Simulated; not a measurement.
# ErB2: parallel and opposed starts

Aim: find out whether ErB2 carries moments, and which collinear order costs least.

Program: an electronic-structure code. Level of theory: PBEsol with U = 6 eV on Er f; plane-wave spin-polarised DFT, collinear, default PAW files, self-consistent single point. Results are calculated unless marked as measured.

This is a report of a sequence of runs, with most program output left out.

In doubt: a part-filled 4f shell, where there is one, can sit in one of many states (steps 2, 3, 4, 5), so energies may not be the lowest and differences between runs may mislead; couplings from runs with rigid moments are approximate, which bears on exchange couplings and what follows from them; derivatives with an open 4f shell can jump between states (in some of the runs), which bears on exchange couplings and what follows from them.

### Step 1. Starting point

Symmetry: P6/mmm, No. 191, hexagonal system. Conventional cell: a = 3.280 Å, b = 3.280 Å, c = 3.790 Å, α = 90.00°, β = 90.00°, γ = 120.00°. Nearest to Er lie 12 B at 2.68 Å. B has 3 B at 1.89 Å and 6 Er at 2.68 Å nearest. Farther neighbours are not listed.

### Step 2. Start 1: ferro +

The first start has every moment pointing the same way.

The input, input.yaml:

```yaml
crystal:
  lattice:
    - [3.28, 0.0, 0.0]
    - [-1.64, 2.8405633244, 0.0]
    - [0.0, 0.0, 3.79]
  atoms:
    - { symbol: Er, position: [0.0, 0.0, 0.0], spin: 3.0 }
    - { symbol: B, position: [0.3333333333, 0.6666666667, 0.5] }
    - { symbol: B, position: [0.6666666667, 0.3333333333, 0.5] }
magnetization:
  spin_polarized: true
kpoints:
  mp_grid: { grid: [12, 12, 10] }
hamiltonian:
  xc: pbesol
  hubbard: { sites: [{ species: Er, l: f, u_eff: 6.0 }] }
scf:
  occupations: { method: fermi_dirac, width: 0.15 }
  lower_state_search: "off"
checkpoint:
  write: ground.run
  compress: false
  write_wavefunctions: false
  write_every: 100000
```

The run is started by

```console
> dft run input.yaml --threads 2 --pin off --max-ram 5120MiB --backend cpu --events-out ev --progress --plain --runs-dir out
```

The job ended after 12 s (2 threads of Arm Neoverse V2, shared host; peak memory 0.42 GiB).

Site moment by atom:

```
atom  site moment (μB)
 Er1              2.52
  B2              0.00
  B3              0.00
```

The run ends ferromagnetic, with moments up to 2.52 μB.

### Step 3. Run 2 (antiferro q=(0,1/2,0) +−)

Wavevectors q are in fractions of the reciprocal vectors of the first cell as typed.

Now an order with opposed moments, at the same cutoff and smearing.

This order needs a doubled cell of 6 atoms.

input.yaml, the sections that differ from step 2:

```yaml
crystal:
  lattice:
    - [3.28, 0.0, 0.0]
    - [-3.28, 5.6811266488, 0.0]
    - [0.0, 0.0, 3.79]
  atoms:
    - { symbol: Er, position: [0.0, 0.0, 0.0], spin: 3.0 }
    - { symbol: Er, position: [0.0, 0.5, 0.0], spin: -3.0 }
    - { symbol: B, position: [0.3333333333, 0.3333333334, 0.5] }
    - { symbol: B, position: [0.3333333333, 0.8333333333, 0.5] }
    - { symbol: B, position: [0.6666666667, 0.1666666666, 0.5] }
    - { symbol: B, position: [0.6666666667, 0.6666666666, 0.5] }
kpoints:
  mp_grid: { grid: [12, 6, 10] }
# magnetization, hamiltonian, scf, checkpoint: as in step 2
```

Elapsed: 2.5 min, on 2 threads; peak memory 0.95 GiB.

Site moment by atom:

```
atom  site moment (μB)
 Er1              3.01
 Er2             -3.01
  B3              0.00
  B4              0.00
  B5              0.00
  B6              0.00
```

The run ends antiferromagnetic, with moments up to 3.01 μB, 315 meV an atom below the first run in free energy.

### Step 4. Run 3 (antiferro q=(0,0,1/2) +−)

A self-consistent run from these starting moments shows which magnetic state they lead to.

This order needs a doubled cell of 6 atoms.

This run holds the same structure in another cell (b 6.560 → 3.280 Å, c 3.790 → 7.580 Å).

input.yaml, the sections that differ from step 3:

```yaml
crystal:
  lattice:
    - [3.28, 0.0, 0.0]
    - [-1.64, 2.8405633244, 0.0]
    - [0.0, 0.0, 7.58]
  atoms:
    - { symbol: Er, position: [0.0, 0.0, 0.0], spin: 3.0 }
    - { symbol: Er, position: [0.0, 0.0, 0.5], spin: -3.0 }
    - { symbol: B, position: [0.3333333333, 0.6666666667, 0.25] }
    - { symbol: B, position: [0.3333333333, 0.6666666667, 0.75] }
    - { symbol: B, position: [0.6666666667, 0.3333333333, 0.25] }
    - { symbol: B, position: [0.6666666667, 0.3333333333, 0.75] }
kpoints:
  mp_grid: { grid: [12, 12, 5] }
# magnetization, hamiltonian, scf, checkpoint: as in step 3
```

Elapsed: 17 s, on 2 threads; peak memory 0.54 GiB; 33 s of CPU time.

Site moment by atom:

```
atom  site moment (μB)
 Er1              2.51
 Er2             -2.51
  B3              0.00
  B4              0.00
  B5              0.00
  B6              0.00
```

The run ends antiferromagnetic, with moments up to 2.51 μB, 1.10 meV an atom above the first run in free energy.

### Step 5. Run 4 (antiferro q=(0,1/2,1/2) +−)

This order needs a doubled cell of 6 atoms.

This run holds the same structure in another cell (b 3.280 → 6.560 Å, c 7.580 → 5.012 Å, α 90.0 → 49.1°, β 90.0 → 109.1°).

input.yaml, the sections that differ from step 4:

```yaml
crystal:
  lattice:
    - [3.28, 0.0, 0.0]
    - [-3.28, 5.6811266488, 0.0]
    - [-1.64, 2.8405633244, 3.79]
  atoms:
    - { symbol: Er, position: [0.0, 0.0, 0.0], spin: 3.0 }
    - { symbol: Er, position: [0.0, 0.5, 0.0], spin: -3.0 }
    - { symbol: B, position: [0.3333333333, 0.0833333333, 0.5] }
    - { symbol: B, position: [0.3333333333, 0.5833333333, 0.5] }
    - { symbol: B, position: [0.6666666667, 0.9166666666, 0.5] }
    - { symbol: B, position: [0.6666666667, 0.4166666666, 0.5] }
kpoints:
  mp_grid: { grid: [14, 7, 14] }
# magnetization, hamiltonian, scf, checkpoint: as in step 4
```

The job ended after 3 min (2 threads; peak memory 1.3 GiB).

The run ends antiferromagnetic, with moments up to 3.01 μB, 323 meV an atom below the first run in free energy.

### Step 6. The states side by side

Lowest of the starts tried; no proof of the ground state. Ranking, by row:

```
               typed order        final state  order kept  energy over the lowest (meV an atom)  energy (meV a magnetic atom)  largest moment (μB)  net moment (μB a cell)  atoms
antiferro q=(0,1/2,1/2) +-  antiferromagnetic         yes                                     0                             0                3.008                  -0.004      6
  antiferro q=(0,1/2,0) +-  antiferromagnetic         yes                                 7.255                         21.76                3.009                       0      6
                   ferro +      ferromagnetic         yes                                 322.6                         967.7                2.522                   2.581      3
  antiferro q=(0,0,1/2) +-  antiferromagnetic         yes                                 323.7                         971.1                2.512                       0      6
```

### Step 7. Check by the couplings

Couplings from a run on the lowest state (rigid moments), the nearest shells, then any above a tenth of the largest J:

```
 pair  distance (Å)  mean J (meV)  range within the shell (meV)
Er–Er          3.28        -0.111                         0.094
Er–Er          3.79      -0.00488                             0
Er–Er          5.01        0.0129                         0.023
Er–Er          5.68       0.00286                         0.038
Er–Er          6.56        0.0116                         0.010
Er–Er          6.83        0.0190                        0.0089
Er–Er          7.58       0.00417                         0.016
Er–Er          8.26      -0.00368                             0
```

With E = −Σ J e·e over ordered pairs, summed pair by pair out to 11.52 Å, the orders cost (meV a magnetic atom):

```
               typed order  self-consistent  from the couplings
antiferro q=(0,1/2,1/2) +-              0.0                 0.0
  antiferro q=(0,1/2,0) +-             21.8                 0.2
                   ferro +            967.7                 0.8
  antiferro q=(0,0,1/2) +-            971.1                 1.5
```

### Step 8. Summary of results

* lowest state found: antiferromagnetic (typed antiferro q=(0,1/2,1/2) +−)
* largest site moment in that state: 3.01 μB
* net moment a cell in that state: 0 μB
* next state: antiferromagnetic, 21.8 meV a magnetic atom higher

**Reading.** Of the runs that finished, the antiferromagnetic state from the start «antiferro q=(0,1/2,1/2) +−» lies lowest, with moments up to 3.01 μB, 22 meV a magnetic atom below the next, another antiferromagnetic state. A coupling run on the lowest state with moments reads a negative rotation (-0.17 meV a cell at q = (0.00, 0.14, 0.21) of its cell, a point of a coarse mesh), so another order, collinear or not, may lie lower; for orders in the ranking the self-consistent energies outweigh this reading. The couplings rank the orders as the self-consistent runs do; the largest miss is 970 meV, on an order at 971 meV.

**Limits.** The k meshes of the cells are not all equivalent, which blurs small differences. Only free energies at a smearing of 0.15 eV are compared; with states at the Fermi level the differences shift at zero width. Only 4 distinct collinear end states were compared; further patterns, canted and longer-period orders are not in the ranking. The cell is a database entry; whether it is the phase that this substance takes at low temperature was not checked, so the results belong to this structure alone. The program's own search for lower states was off in the run that this rests on. The orders lie much further apart than the couplings allow: they ended in unlike orbital states under U, so the ranking is not one of magnetic orders alone and the state may not be the lowest. Open f shells have many stationary orbital fillings and no spin–orbit coupling acts here, so the state need not be the lowest and spin-only moments miss the orbital part.

[Logs and program files are shortened in this print: banners, set-up blocks, solver, clock and traceback lines can be left out without a mark of their own.]

[Logs are printed without paths, hosts, clocks, repeated set-up lines and the standing remarks that a program may print on its own settings, such as how far it seeks lower states.]

[Hosts, paths, dates, database ids (printed as entryN), source tags and the programs' standing remarks are cut or masked in the printed files.]

[Where a cell is said to come from a database of computed structures, the database is the Materials Project.]
